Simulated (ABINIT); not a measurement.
# Single-oscillator fit to the refractive index and group index of zinc-blende GaN

Gallium nitride usually crystallises in the hexagonal wurtzite structure. The cell here, F-43m with two atoms, is the cubic zinc-blende form, which is metastable and grown as films. Being cubic, it has one refractive index for all directions of polarisation. A waveguide or cavity in such a film needs that index, and the spacing of its modes depends on the group index. If two values of the index far below the absorption edge fix a single oscillator, how far towards the edge can that oscillator be trusted?

| quantity | symbol | value | unit | origin |
| --- | --- | --- | --- | --- |
| origin of the cell | $\text{cell}$ | relaxed in a database (semilocal DFT) | – | structure |
| k-point mesh of the calculation | $\mathbf{k}$ | 13×13×13 | – | setting of the run |
| Lorentzian broadening of the spectrum | $\eta$ | 0.05 | eV | setting of the run |
| least direct gap | $E_g^{dir}$ | 1.759 | eV | computed [1] |
| first photon energy | $E_a$ | 0.44 | eV | chosen condition |
| ε₁ there | $\varepsilon_a$ | 6.0293 | – | computed [2] |
| second photon energy | $E_b$ | 0.88 | eV | chosen condition |
| ε₁ there | $\varepsilon_b$ | 6.1460 | – | computed [2] |
| photon energy of the prediction | $E_c$ | 1.32 | eV | chosen condition |

[1] Computed: ABINIT 10.8.3, DFT, PBE, plane waves with norm-conserving potentials (PseudoDojo), scalar-relativistic, ground state, bands on a dense mesh and velocity matrix elements.

[2] Computed: ABINIT 10.8.3, DFT, PBE, plane waves with norm-conserving potentials (PseudoDojo), scalar-relativistic, independent-particle linear optical response without local fields.

Constants: $hc$ = 1239.8 eV nm.

## A student's solution (contains a mistake)

*The index follows one oscillator, so its inverse is a straight line in $E^2$. I take $n=\sqrt{\varepsilon_1}$ and plot $1/(n-1)$. Minus the slope is*

$$s'=\frac{1/(\sqrt{6.0293}-1)-1/(\sqrt{6.1460}-1)}{0.8800^2-0.4400^2}$$

*and intercept over slope gives the oscillator energy:*

$$E_0=\sqrt{\frac{1/(\sqrt{6.0293}-1)+s'\times0.4400^2}{s'}}=6.04\ \text{eV}$$

## Tutor's comments: the wrong quantity was inverted

The oscillator law holds for the susceptibility $n^2-1$. In a dilute gas $n$ is close to 1, the two quantities are proportional, and the slip does no harm. Here it does, because

$$\frac{d(n^2-1)}{n^2-1}=\frac{2n}{n+1}\,\frac{dn}{n-1}.$$

With $n$ near 2.5 the factor $2n/(n+1)$ is about 1.4. The student's plot therefore shows too weak a relative rise, and $E_0$, which goes as the inverse root of that rise, comes out about a fifth too high.

Putting the result back would have revealed this. An oscillator at 6.04 eV, made to pass through the first point of $n^2-1$, gives only about seven tenths of the rise to the second.

## The law

Below the edge $\varepsilon_2=0$, and the Kramers–Kronig relation reads

$$n^2-1=\frac{2}{\pi}\int\frac{E'\varepsilon_2(E')}{E'^2-E^2}\,dE'=M_{-1}+M_{-3}E^2+\dots,\qquad M_r=\frac{2}{\pi}\int E'^{\,r}\varepsilon_2\,dE'.$$

The approximation of Wemple and DiDomenico replaces the whole absorption spectrum by one oscillator:

$$n^2-1=\frac{E_dE_0}{E_0^2-E^2},\qquad y=\frac{1}{n^2-1}=\frac{E_0}{E_d}-\frac{E^2}{E_0E_d}=y_0-sE^2.$$

Matching the first two powers of $E^2$ gives $E_0^2=M_{-1}/M_{-3}$, an average of $E'^2$ with weight $\varepsilon_2/E'^3$.

## The working redone

The two inverse susceptibilities are

$$y_a=\frac{1}{6.0293-1}=0.19883,\qquad y_b=\frac{1}{6.1460-1}=0.19433.$$

Minus the slope, and then the intercept, are

$$s=\frac{0.19883-0.19433}{0.8800^2-0.4400^2}=\frac{0.004500}{0.5808}=0.007748\ \text{eV}^{-2},$$

$$y_0=0.19883+0.007748\times0.4400^2=0.20033.$$

Since $y_0=E_0/E_d$ and $s=1/(E_0E_d)$,

$$E_0=\sqrt{\frac{y_0}{s}}=\sqrt{\frac{0.20033}{0.007748}}=5.08\ \text{eV},$$

$$E_d=\frac{1}{\sqrt{y_0s}}=\frac{1}{\sqrt{0.20033\times0.007748}}=25.4\ \text{eV}.$$

The oscillator lies at $5.08/1.759=2.89$ times the least direct gap.

The slope rests on a small difference. An error of 0.01 in one of the two $\varepsilon_1$, less than two parts in a thousand, would change their difference of 0.1167 by nearly a tenth and $E_0$ by about four per cent. The intercept would hardly move.

The static limit is

$$n^2(0)=1+\frac{1}{0.20033}=5.992.$$

At the third photon energy, which corresponds to $\lambda_c=1239.8/1.320=939.2$ nm, the predicted index is

$$n_c=\sqrt{1+\frac{1}{0.20033-0.007748\times1.320^2}}=2.520.$$

Differentiating $1/(n^2-1)=y_0-sE^2$ gives $dn/dE=(n^2-1)^2sE/n$, so the group index is

$$n_g=n+E\frac{dn}{dE}=2.520+\frac{(2.520^2-1)^2\times0.007748\times1.320^2}{2.520}=2.673.$$

| step | symbol | value | unit |
| --- | --- | --- | --- |
| 1/(n² − 1) at the first energy | $y_a$ | 0.19883 | – |
| the same at the second energy | $y_b$ | 0.19433 | – |
| minus the slope against E² | $s$ | 0.007748 | 1/eV² |
| intercept | $y_0$ | 0.20033 | – |
| oscillator energy | $E_0$ | 5.08 | eV |
| dispersion energy | $E_d$ | 25.4 | eV |
| static limit of n² | $n^2(0)$ | 5.992 | – |
| predicted index | $n_c$ | 2.520 | – |
| wavelength of the prediction | $\lambda_c$ | 939.2 | nm |
| group index | $n_g$ | 2.673 | – |
| oscillator energy over the least direct gap | $E_0/E_g^{dir}$ | 2.89 | – |

## Against the full spectrum

The references come from the same independent-particle PBE calculation as the two inputs. The comparison therefore tests the shape of one oscillator, not the optical constants of a real film.

| quantity | estimate | reference | unit | estimate less reference |
| --- | --- | --- | --- | --- |
| index at the third energy, against the root of the computed ε₁ | 2.520 | 2.532 (a) | – | −0.012 (−0.5 %) |
| group index, against a centred difference of the computed index curve | 2.673 | 2.776 (a) | – | −0.10 (−3.7 %) |
| static limit, against the computed ε∞ (independent particles) | 5.992 | 5.995 (a) | – | −0.0030 (−0.1 %) |
| oscillator energy, beside the highest peak of the computed ε₂ (a related, not identical, quantity) | 5.08 | 7.205 (a) | eV | −2.12 (−29 %) |

(a) Full calculation, as in [2].

The static limit and the index are close, and both fall short. That sign can be shown. With $u=E^2$, $t=E'^2$ and $I_k=\frac1\pi\int\varepsilon_2\,dt/(t-u)^k$, the susceptibility is $I_1$, and

$$\frac{d^2}{du^2}\frac{1}{I_1}=\frac{2(I_2^2-I_1I_3)}{I_1^3}\le0$$

by the Cauchy–Schwarz inequality, since $\varepsilon_2$ is nowhere negative. The true curve of $1/(n^2-1)$ bends downwards, so a straight line through two of its points lies above it on both sides. The predicted index is then too low towards zero energy as well as towards the edge.

The group index shows the weakness more clearly. Its dispersive part, the group index less the index, is about 0.15 in the fit and about 0.24 in the full calculation. More than a third of the dispersion is missing, and the large common term $n$ hides this in the percentage. The cause is the absorption just above the edge: at 1.32 eV its denominators have become small, while the fit has placed all the strength near 5 eV.

The reference is itself least secure here. The conduction band of GaN is light at the zone centre, so the transition energy climbs steeply away from it, and the 13×13×13 mesh samples the edge only coarsely. Sampling error may therefore account for part of the gap in dispersion, though it cannot reverse the sign, because the inequality holds for a sum over mesh points too.

The highest peak of $\varepsilon_2$ is no test of $E_0$. The weight $\varepsilon_2/E'^3$ favours low energies, so the average belongs below the main peak.

## Where the formula holds

For this computed spectrum, the oscillator serves for the index up to three quarters of the gap, within about half a per cent. It does not serve for the group index there. Closer in, a second oscillator or an explicit edge term is needed, and above the edge the full complex dielectric function takes over.

In a real film the edge lies higher than the semilocal one, so the dispersion at 939 nm should be weaker than computed, although excitons return some strength to the edge. Heating lowers the edge and brings the failure to longer wavelengths.

Towards the infrared, the polar lattice lowers the index and a phonon term must be added; the static limit above is the electronic one only. Heavy doping adds a free-carrier term, which also lowers the index. In layers a few nanometres thick, confinement changes the transitions themselves, and the bulk $E_0$ and $E_d$ no longer apply. Where light couples strongly to excitons, as in a good microcavity tuned to the edge, polariton dispersion replaces the formula.

Wall times in the study that this comes from, which may hold more runs than are used here (ABINIT, PBE, GaN, 2 atoms, k-mesh 13×13×13, cutoff 90 Ry), on shared hosts:

| run | hardware | wall time |
| --- | --- | --- |
| SCF | 4 MPI ranks of Arm Neoverse N1 | 71 s |
| optical spectrum | 4 threads of Arm Neoverse N1 | 0.72 s |

Each time is that of one step. Some steps read the files of earlier runs, which need not all be listed here.

[Starting structures of one or more of these runs were taken from the Materials Project.]
